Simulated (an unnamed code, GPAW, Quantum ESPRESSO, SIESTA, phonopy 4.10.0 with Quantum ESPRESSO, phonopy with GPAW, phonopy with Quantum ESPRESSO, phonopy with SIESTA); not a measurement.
## Mg2Ge (Fm-3m): modes at Γ in several programs

Is this structure of Mg2Ge (Fm-3m) stable at the zone centre, and do the programs agree?

Program: Quantum ESPRESSO 7.5. Level of theory: DFT LDA, scalar-relativistic, plane waves, JTH PAW pseudopotentials (first level). Results are calculated unless marked as measured.

The database entry behind the starting cell differs from later determinations by our own check (0.1 to 0.3 % short, probably kX units), so it need not match the best structure at ambient conditions.

## (1) The starting structure

The structure is cubic, space group Fm-3m (No. 225). The conventional cell has a = 6.378 Å, b = 6.378 Å, c = 6.378 Å, α = 90.00°, β = 90.00°, γ = 90.00°. Nearest to Mg lie 4 Ge at 2.76 Å. Nearest to Ge lie 8 Mg at 2.76 Å. Farther neighbours are not listed.

## (2) A first look

A cheap run with smearing and empty bands tells whether the crystal has a gap, which sets the smearing width and the k meshes later on.

This step: DFT LDA, scalar-relativistic, plane waves, PAW; PAW set soft_1 (unnamed code).

Contents of input.yaml:

```yaml
crystal:
  lattice:
    - [0.0, 3.189, 3.189]
    - [3.189, 0.0, 3.189]
    - [3.189, 3.189, 0.0]
  atoms:
    - { symbol: Mg, position: [0.25, 0.25, 0.25] }
    - { symbol: Mg, position: [0.75, 0.75, 0.75] }
    - { symbol: Ge, position: [0.0, 0.0, 0.0] }
kpoints:
  mp_grid: { grid: [6, 6, 6] }
hamiltonian:
  xc: lda
  pseudopotentials: { kind: paw, paw: { folder: soft_1 }, xc_functional: pbe }
scf:
  occupations: { method: gaussian, width: 0.1 }
output:
  forces: true
  stress: true
  eigenvalues: true
```

On the command line:

```
dft run input.yaml --threads 4 --pin off --max-ram 9216MiB --backend cpu --events-out ev --progress --plain --runs-dir out
```

Numbers of over 12 decimals in the logs are rounded to 6 here.

What it wrote:

```text
Engine: dft, x86_64-unknown-linux-gnu
Pseudopotentials: kind: paw
Pseudopotential: Mg, paw, valence charge 10, recommended cutoff 420 eV (normal), soft_1/Mg.paw
Pseudopotential: Ge, paw, valence charge 14, recommended cutoff 420 eV (normal), soft_1/Ge.paw
Functional definition: SPW92
  exchange = slater_x
  correlation = pw_c
Crystal: 3 atoms, lattice volume = 64.862 Å³
Basis set: ecut = 420 eV, 1243 PW (Γ)
Bands: 21, of which v1, the nominal top of the filled ones, is band 17 counted from 1 (16 counted from 0)
Symmetry: 48 space group operations
Space group: Fm-3m (ITA 225), of the structure as read, at distance tolerance 4.0e-5 Å
k-points: 16 of 216
Non-local potential: Mg, projectors of the file, l = 0: 3, l = 1: 2, l = 2: 1
Non-local potential: Ge, projectors of the file, l = 0: 2, l = 1: 2, l = 2: 3, l = 3: 1
PAW form: soft (Blöchl's): semilocal exchange-correlation on the pseudo side does not see the compensation charge
[...]
E_core_change = 2.209285  (= ΣΔE_core)
  E_smearing   = -0.001020  (= −TS)
  E_closure    = -0.000000  (closes the sum)
  Σ components = -8019.824926   (vs F -8019.824926, Δ=0.00e0)
--- Forces (eV/Å), atoms counted from 1 ---
  atom   1  Mg     0.00000000     0.00000000    -0.00000000
  atom   2  Mg     0.00000000    -0.00000000    -0.00000000
  atom   3  Ge    -0.00000000     0.00000000     0.00000000
  max |Σ_I F_I| component: 1.67e-16 eV/Å
--- Stress (GPa, compression-positive) ---
       -2.313504       0.000000      -0.000000
       -0.000000      -2.313504      -0.000000
       -0.000000      -0.000000      -2.313504
  P = ⅓ Tr σ = -2.3135 GPa (-23.135 kbar)
--- Band table (eV; the first three rows and the last of 16) ---
  k-point 0: bands = [... 13 lower, -3.1282, 6.6630, 6.6630, 6.6630, 7.5720, 9.4595, 9.4595, 9.4595]
  k-point 1: bands = [... 13 lower, -2.9014, 4.7192, 6.4101, 6.4101, 8.1882, 9.8659, 9.8659, 10.3459]
  k-point 2: bands = [... 13 lower, -2.3203, 2.7155, 6.0601, 6.0601, 7.7547, 9.6869, 9.6869, 11.7119]
  k-point 15: bands = [... 13 lower, -1.4275, 2.5013, 3.5935, 4.0971, 8.3763, 8.9018, 11.6230, 12.0508]
[key lines of the parts left out:]
SCF converged after 7 iterations
Free energy (F): -8019.824926 eV
Fermi energy:    6.728582 eV
```

Elapsed: 1.8 s, on 4 threads of Intel Xeon at 2.50GHz (Skylake/Cascade Lake), shared host; peak memory 0.33 GiB; 3 s of CPU time.

Worked out from the results:

```yaml
pressure: -2.314 GPa
volume_per_atom: 21.62 Å³
gap_on_the_k_mesh: 0.1311 eV
```

A gap of 0.13 eV on this mesh is too small to trust, so smearing is kept; the start stands at -2.3 GPa.

## (3) The level's own cell, Quantum ESPRESSO LDA

A level has its own equilibrium cell, which is sought here; levels that aren't relaxed below take the first one's cell. Plane waves with JTH PAW potentials: the basis doesn't move with the atoms and converges with the cutoff.

This step: DFT LDA, scalar-relativistic, plane waves, JTH PAW pseudopotentials (Quantum ESPRESSO 7.5).

Contents of relax.py:

```python
import os
import numpy as np
from ase.io import read, write
from ase.calculators.espresso import Espresso, EspressoProfile
from ase.constraints import FixSymmetry
from ase.optimize import BFGS
from ase.filters import FrechetCellFilter

def calculator(label):
    return Espresso(profile=EspressoProfile(command='mpirun -n 4 pw.x -nk 4', pseudo_dir=os.path.abspath('pseudo')), directory=label,
                    pseudopotentials={'Mg': 'Mg.upf', 'Ge': 'Ge.upf'}, kpts=(10, 10, 10),
                    input_data=dict(ecutwfc=68.0, ecutrho=340.0, occupations='smearing', smearing='fd', degauss=0.00735, conv_thr=1e-10,
                                    mixing_beta=0.7, electron_maxstep=200, tprnfor=True, tstress=True))

atoms = read('POSCAR')
atoms.set_constraint(FixSymmetry(atoms, symprec=1e-3))
atoms.calc = calculator('relax')
opt = BFGS(FrechetCellFilter(atoms), trajectory='relax.traj')
if not opt.run(fmax=0.002, steps=80):
    raise RuntimeError('relaxation not converged')
print('cell', atoms.cell.cellpar().round(4), 'volume per atom', round(atoms.get_volume() / len(atoms), 4))
```

Contents of POSCAR:

```
Mg Ge
 1.0000000000000000
     0.0000000000000000    3.1890000000000001    3.1890000000000001
     3.1890000000000001    0.0000000000000000    3.1890000000000001
     3.1890000000000001    3.1890000000000001    0.0000000000000000
 Mg  Ge 
   2   1
Direct
  0.2500000000000000  0.2500000000000000  0.2500000000000000
  0.7500000000000000  0.7500000000000000  0.7500000000000000
  0.0000000000000000  0.0000000000000000 -0.0000000000000000
```

On the command line:

```
python relax.py
```

What it wrote:

```text
[clock times left out]
Step          Energy          fmax
BFGS:    0    -8018.011886        0.290663
BFGS:    1    -8018.015325        0.262850
BFGS:    2    -8018.030230        0.011880
BFGS:    3    -8018.030256        0.001219
cell [ 4.4477  4.4477  4.4477 60.     60.     60.    ] volume per atom 20.7378
```

Relaxation path:

| step | energy less that of the first step (eV) | volume (Å³) |
| --- | --- | --- |
| 1 | 0.0000 | 64.86 |
| 2 | -0.0034 | 64.59 |
| 3 | -0.0183 | 62.11 |
| 4 | -0.0184 | 62.21 |

```csv
"conventional cell, symmetrised",before,after,change
a (Å),6.378,6.290,-1.4 %
b (Å),6.378,6.290,-1.4 %
c (Å),6.378,6.290,-1.4 %
volume (Å³/atom),21.62,20.74,-4.1 %
```

The relaxed structure:

```
Mg Ge
1.0
     0.00000    3.14498    3.14498
     3.14498    0.00000    3.14498
     3.14498    3.14498    0.00000
Mg Ge
2 1
Cartesian
  1.5725 1.5725 1.5725
  4.7175 4.7175 4.7175
  0.0000 0.0000 0.0000
```

Worked out from the results:

```
volume per atom : 20.74 Å³
```

The cutoff is raised for this step, since the stress converges more slowly than the forces and a low one would shrink the cell.

## (4) Displaced cells, Quantum ESPRESSO LDA (own cell)

At the zone centre all cells move alike, so single atoms of the unit cell are moved, by 0.02 Å along the few directions that symmetry leaves unlike.

Contents of forces.py:

```python
import os
import numpy as np
from ase.io import read, write
from ase.calculators.espresso import Espresso, EspressoProfile
from glob import glob

def calculator(label):
    return Espresso(profile=EspressoProfile(command='mpirun -n 4 pw.x -nk 4', pseudo_dir=os.path.abspath('pseudo')), directory=label,
                    pseudopotentials={'Mg': 'Mg.upf', 'Ge': 'Ge.upf'}, kpts=(10, 10, 10),
                    input_data=dict(ecutwfc=50.0, ecutrho=250.0, occupations='smearing', smearing='fd', degauss=0.00735, conv_thr=1e-10,
                                    mixing_beta=0.7, electron_maxstep=200, tprnfor=True, tstress=False))

forces = []
for name in sorted(glob('POSCAR-*')):
    atoms = read(name, format='vasp')
    atoms.calc = calculator(name.replace('POSCAR', 'disp'))
    forces.append(atoms.get_forces())
    print(name, 'energy', round(atoms.get_potential_energy(), 6), 'eV  largest force', round(float(abs(forces[-1]).max()), 5), 'eV/A', flush=True)
np.save('forces.npy', np.array(forces))
```

Contents of POSCAR:

```
Mg Ge
 1.0000000000000000
     0.0000000000000000    3.1449831000000015    3.1449831000000015
     3.1449831000000015    0.0000000000000000    3.1449831000000015
     3.1449831000000015    3.1449831000000010    0.0000000000000000
 Mg  Ge 
   2   1
Direct
  0.2500000000000000  0.2500000000000001  0.2500000000000000
  0.7500000000000000  0.7500000000000001  0.7499999999999999
  0.0000000000000000  0.0000000000000000 -0.0000000000000000
```

Contents of displace.py:

```python
import phonopy
from phonopy.interface.calculator import read_crystal_structure, write_supercells_with_displacements

cell, info = read_crystal_structure('POSCAR', interface_mode='vasp')
ph = phonopy.Phonopy(cell, supercell_matrix=[1, 1, 1], primitive_matrix='P')
ph.generate_displacements(distance=0.02)
write_supercells_with_displacements('vasp', ph.supercell, ph.supercells_with_displacements)
ph.save('phonopy_disp.yaml')
print(len(ph.supercells_with_displacements), 'displaced supercells of', len(ph.supercell), 'atoms')
```

On the command line:

```
python displace.py
python forces.py
```

What it wrote:

```text
POSCAR-001 energy -8018.019385 eV  largest force 0.06097 eV/A
POSCAR-002 energy -8018.019189 eV  largest force 0.07484 eV/A
```

The largest force components lie between 0.061 and 0.075 eV/Å. The forces are taken at 50 Ry, well under the cutoff of the relaxation, so they carry a larger basis error.

## (5) Force constants by phonopy, Quantum ESPRESSO LDA (own cell)

Forces over shifts give the constants, symmetry fills in the rest, and the drift of the forces is removed so that the acoustic modes vanish at Γ.

Contents of phonons.py:

```python
import numpy as np
import phonopy

ph = phonopy.load('phonopy_disp.yaml', produce_fc=False, is_nac=False)
f = np.load('forces.npy')
ph.forces = f - f.mean(axis=1, keepdims=True)
ph.produce_force_constants()
ph.symmetrize_force_constants()
ph.run_qpoints([[0, 0, 0]])
print('THz', np.round(ph.qpoints.frequencies[0], 3))
ph.set_irreps([0, 0, 0], degeneracy_tolerance=0.05)
ph.show_irreps()
```

On the command line:

```
python phonons.py
```

What it wrote:

```text
THz [0.    0.    0.    6.663 6.663 6.663 7.754 7.754 7.754]

-------------------------------
  Irreducible representations
-------------------------------
q-point: [0. 0. 0.]
Point group: m-3m
Point group at q-point: m-3m

Original rotation matrices:

     1         2         3         4         5         6
 --------  --------  --------  --------  --------  --------
  1  0  0  -1  0  0   1  1  1  -1 -1 -1   0  1  0   0 -1  0
  0  1  0   0 -1  0   0  0 -1   0  0  1   1  0  0  -1  0  0
  0  0  1   0  0 -1  -1  0  0   1  0  0  -1 -1 -1   1  1  1

     7         8         9        10        11        12
 --------  --------  --------  --------  --------  --------
  0  0 -1   0  0  1  -1 -1 -1   1  1  1   0 -1  0   0  1  0
  1  1  1  -1 -1 -1   0  0  1   0  0 -1  -1  0  0   1  0  0
  0 -1  0   0  1  0   0  1  0   0 -1  0   0  0 -1   0  0  1

    13        14        15        16        17        18
 --------  --------  --------  --------  --------  --------
  0  0  1   0  0 -1  -1  0  0   1  0  0   0  0  1   0  0 -1
 -1 -1 -1   1  1  1   0 -1  0   0  1  0   1  0  0  -1  0  0
  1  0  0  -1  0  0   1  1  1  -1 -1 -1   0  1  0   0 -1  0

    19        20        21        22        23        24
 --------  --------  --------  --------  --------  --------
 -1  0  0   1  0  0  -1 -1 -1   1  1  1   0 -1  0   0  1  0
  1  1  1  -1 -1 -1   0  1  0   0 -1  0   0  0 -1   0  0  1
  0  0 -1   0  0  1   1  0  0  -1  0  0   1  1  1  -1 -1 -1

    25        26        27        28        29        30
 --------  --------  --------  --------  --------  --------
  0  1  0   0 -1  0   0  0 -1   0  0  1   1  0  0  -1  0  0
 -1 -1 -1   1  1  1   0 -1  0   0  1  0   0  0  1   0  0 -1
  0  0  1   0  0 -1  -1  0  0   1  0  0  -1 -1 -1   1  1  1

    31        32        33        34        35        36
 --------  --------  --------  --------  --------  --------
  1  1  1  -1 -1 -1   0  1  0   0 -1  0   0  0 -1   0  0  1
[...]
37        38        39        40        41        42
 --------  --------  --------  --------  --------  --------
[...]
43        44        45        46        47        48
 --------  --------  --------  --------  --------  --------
[...]
Transformation matrix:

 0.000  0.500  0.500
 0.500  0.000  0.500
 0.500  0.500  0.000

Rotation matrices after transformation matrix:

     E         i        C4        S4       C4^2       sgh
 --------  --------  --------  --------  --------  --------
[...]
C4        S4       C4^2       sgh       C2        sgd
 --------  --------  --------  --------  --------  --------
[...]
C4^2       sgh       C2        sgd       C3        S6
 --------  --------  --------  --------  --------  --------
[...]
C2        sgd       C3        S6        C4        S4
 --------  --------  --------  --------  --------  --------
[...]
C3        S6        C2        sgd       C3        S6
 --------  --------  --------  --------  --------  --------
[...]
C4        S4        C3        S6        C4        S4
 --------  --------  --------  --------  --------  --------
[...]
0  1  0   0 -1  0   0  0  1   0  0 -1   0  0  1   0  0 -1
  1  0  0  -1  0  0   1  0  0  -1  0  0   0 -1  0   0  1  0

    C3        S6        C2        sgd       C3        S6
 --------  --------  --------  --------  --------  --------
  0 -1  0   0  1  0  -1  0  0   1  0  0   0 -1  0   0  1  0
  0  0  1   0  0 -1   0  0  1   0  0 -1   0  0 -1   0  0  1
 -1  0  0   1  0  0   0  1  0   0 -1  0   1  0  0  -1  0  0

    C2        sgd       C3        S6        C4        S4
 --------  --------  --------  --------  --------  --------
 -1  0  0   1  0  0   0  1  0   0 -1  0   1  0  0  -1  0  0
  0  0 -1   0  0  1   0  0 -1   0  0  1   0  0 -1   0  0  1
  0 -1  0   0  1  0  -1  0  0   1  0  0   0  1  0   0 -1  0

Character table:

  1 (  -0.000): T1u
    ( 3,   0.0) ( 3, 180.0) ( 1,   0.0) ( 1, 180.0) ( 1, 180.0) ( 1,   0.0)
    ( 1,   0.0) ( 1, 180.0) ( 1, 180.0) ( 1,   0.0) ( 1, 180.0) ( 1,   0.0)
    ( 1, 180.0) ( 1,   0.0) ( 1, 180.0) ( 1,   0.0) ( 0,   0.0) ( 0,   0.0)
    ( 1, 180.0) ( 1,   0.0) ( 0,   0.0) ( 0,   0.0) ( 1,   0.0) ( 1, 180.0)
    ( 0,   0.0) ( 0,   0.0) ( 1, 180.0) ( 1,   0.0) ( 0,   0.0) ( 0,   0.0)
    ( 1,   0.0) ( 1, 180.0) ( 0,   0.0) ( 0,   0.0) ( 1,   0.0) ( 1, 180.0)
    ( 0,   0.0) ( 0,   0.0) ( 1, 180.0) ( 1,   0.0) ( 0,   0.0) ( 0,   0.0)
    ( 1, 180.0) ( 1,   0.0) ( 0,   0.0) ( 0,   0.0) ( 1,   0.0) ( 1, 180.0)

  4 (   6.663): T1u
    ( 3,   0.0) ( 3, 180.0) ( 1,   0.0) ( 1, 180.0) ( 1, 180.0) ( 1,   0.0)
    ( 1,   0.0) ( 1, 180.0) ( 1, 180.0) ( 1,   0.0) ( 1, 180.0) ( 1,   0.0)
    ( 1, 180.0) ( 1,   0.0) ( 1, 180.0) ( 1,   0.0) ( 0,   0.0) ( 0,   0.0)
    ( 1, 180.0) ( 1,   0.0) ( 0,   0.0) ( 0,   0.0) ( 1,   0.0) ( 1, 180.0)
    ( 0,   0.0) ( 0,   0.0) ( 1, 180.0) ( 1,   0.0) ( 0,   0.0) ( 0,   0.0)
    ( 1,   0.0) ( 1, 180.0) ( 0,   0.0) ( 0,   0.0) ( 1,   0.0) ( 1, 180.0)
    ( 0,   0.0) ( 0,   0.0) ( 1, 180.0) ( 1,   0.0) ( 0,   0.0) ( 0,   0.0)
    ( 1, 180.0) ( 1,   0.0) ( 0,   0.0) ( 0,   0.0) ( 1,   0.0) ( 1, 180.0)

  7 (   7.754): T2g
    ( 3,   0.0) ( 3,   0.0) ( 1, 180.0) ( 1, 180.0) ( 1, 180.0) ( 1, 180.0)
    ( 1, 180.0) ( 1, 180.0) ( 1, 180.0) ( 1, 180.0) ( 1,   0.0) ( 1,   0.0)
    ( 1, 180.0) ( 1, 180.0) ( 1,   0.0) ( 1,   0.0) ( 0,   0.0) ( 0,   0.0)
    ( 1,   0.0) ( 1,   0.0) ( 0,   0.0) ( 0,   0.0) ( 1, 180.0) ( 1, 180.0)
    ( 0,   0.0) ( 0,   0.0) ( 1,   0.0) ( 1,   0.0) ( 0,   0.0) ( 0,   0.0)
    ( 1, 180.0) ( 1, 180.0) ( 0,   0.0) ( 0,   0.0) ( 1, 180.0) ( 1, 180.0)
    ( 0,   0.0) ( 0,   0.0) ( 1,   0.0) ( 1,   0.0) ( 0,   0.0) ( 0,   0.0)
    ( 1,   0.0) ( 1,   0.0) ( 0,   0.0) ( 0,   0.0) ( 1, 180.0) ( 1, 180.0)
```

Numbers from this step:

```
highest optical zone-centre mode (no LO-TO term) : 258.6 cm⁻¹
lowest optical zone-centre mode                  : 222.3 cm⁻¹
```

No LO-TO term; unit eigenvectors of the mass-weighted matrix. The modes at Γ (shares of kinetic energy by element, %):

```csv
mode,frequency (cm⁻¹),symmetry,Mg %,Ge %
1,0.0,T1u,40,60
2,0.0,T1u,40,60
3,0.0,T1u,40,60
4,222.3,T1u,60,40
5,222.3,T1u,60,40
6,222.3,T1u,60,40
7,258.6,T2g,100,0
8,258.6,T2g,100,0
9,258.6,T2g,100,0
```

Displacements in mode 6 (222.3 cm⁻¹), the largest set to 1:
```
Mg1  0.00 -0.08 -1.00
Mg2  0.00 -0.08 -1.00
Ge3  0.00  0.05  0.67
```

Displacements in mode 7 (258.6 cm⁻¹), the largest set to 1:
```
Mg1  1.00  0.00  0.00
Mg2 -1.00  0.00  0.00
Ge3  0.00  0.00  0.00
```

The lowest optical mode at Γ lies at 222 cm⁻¹.

## (6) The level's own cell, GPAW LDA

A level has its own equilibrium cell, which is sought here; levels that aren't relaxed below take the first one's cell. Plane waves don't move with the atoms and converge with the cutoff; the PAW setups add fixed atomic parts.

This step: DFT LDA, scalar-relativistic, plane waves, GPAW PAW setups (GPAW 26.7.0).

Contents of relax.py:

```python
import os
import numpy as np
from ase.io import read, write
from gpaw import GPAW, PW, FermiDirac
from ase.constraints import FixSymmetry
from ase.optimize import BFGS
from ase.filters import FrechetCellFilter

def calculator(label):
    return GPAW(mode=PW(850), xc='LDA', kpts={'size': (10, 10, 10), 'gamma': True}, occupations=FermiDirac(0.1),
                convergence={'forces': 1e-4, 'density': 1e-7}, maxiter=200, txt=label + '.txt')

atoms = read('POSCAR')
atoms.set_constraint(FixSymmetry(atoms, symprec=1e-3))
atoms.calc = calculator('relax')
opt = BFGS(FrechetCellFilter(atoms), trajectory='relax.traj')
if not opt.run(fmax=0.002, steps=80):
    raise RuntimeError('relaxation not converged')
print('cell', atoms.cell.cellpar().round(4), 'volume per atom', round(atoms.get_volume() / len(atoms), 4))
```

POSCAR is that of step 4.

On the command line:

```
mpirun -n 4 gpaw python relax.py
```

What it wrote:

```text
[clock times left out]
Step          Energy          fmax
BFGS:    0       -9.919271        0.016047
BFGS:    1       -9.919281        0.014366
BFGS:    2       -9.919327        0.000040
cell [ 4.4509  4.4509  4.4509 60.     60.     60.    ] volume per atom 20.7833
cell [ 4.4509  4.4509  4.4509 60.     60.     60.    ] volume per atom 20.7833
cell [ 4.4509  4.4509  4.4509 60.     60.     60.    ] volume per atom 20.7833
cell [ 4.4509  4.4509  4.4509 60.     60.     60.    ] volume per atom 20.7833
```

Hardware: 4 MPI ranks.

Little changed from the start: no atom moved by 0.005 Å and no cell edge by 0.1 %.

Worked out from the results:

```
volume per atom : 20.78 Å³
```

Its volume is 0.2 % above that of the first level. The cutoff is raised for this step, since the stress converges more slowly than the forces and a low one would shrink the cell.

## (7) Displaced cells, GPAW LDA (own cell)

Contents of forces.py:

```python
import os
import numpy as np
from ase.io import read, write
from gpaw import GPAW, PW, FermiDirac
from glob import glob
from ase.parallel import parprint, world

def calculator(label):
    return GPAW(mode=PW(650), xc='LDA', kpts={'size': (10, 10, 10), 'gamma': True}, occupations=FermiDirac(0.1),
                convergence={'forces': 1e-4, 'density': 1e-7}, maxiter=200, txt=label + '.txt')

forces = []
for name in sorted(glob('POSCAR-*')):
    atoms = read(name, format='vasp')
    atoms.calc = calculator(name.replace('POSCAR', 'disp'))
    forces.append(atoms.get_forces())
    parprint(name, 'energy', round(atoms.get_potential_energy(), 6), 'eV  largest force', round(float(abs(forces[-1]).max()), 5), 'eV/A', flush=True)
if world.rank == 0:
    np.save('forces.npy', np.array(forces))
```

Contents of POSCAR:

```
Mg Ge
 1.0000000000000000
     0.0000000000000000    3.1472786999999998    3.1472786999999998
     3.1472787000000011    0.0000000000000000    3.1472787000000007
     3.1472787000000011    3.1472786999999998    0.0000000000000000
 Mg  Ge 
   2   1
Direct
  0.2500000000000000  0.2500000000000000  0.2500000000000000
  0.7500000000000001  0.7500000000000001  0.7499999999999999
  0.0000000000000000  0.0000000000000000 -0.0000000000000000
```

displace.py is that of step 4.

On the command line:

```
python displace.py
mpirun -n 4 gpaw python forces.py
```

What it wrote:

```text
POSCAR-001 energy -9.913877 eV  largest force 0.06043 eV/A
POSCAR-002 energy -9.913686 eV  largest force 0.07433 eV/A
```

Worked out from the results:

```yaml
net_force_left_over_by_displaced_cell: 0, 0 eV/Å
```

The largest force components lie between 0.060 and 0.074 eV/Å. The forces are taken at 650 eV, well under the cutoff of the relaxation, so they carry a larger basis error.

(Part 1 of 2 ends here.)

[Host names and launcher messages were left out of these logs when they were recorded.]

[Logs are printed without paths, hosts, clocks, repeated set-up lines and the standing remarks that a program may print on its own settings, such as how far it seeks lower states.]

[Hosts, paths, dates, database ids (printed as entryN), source tags and the programs' standing remarks are cut or masked in the printed files.]
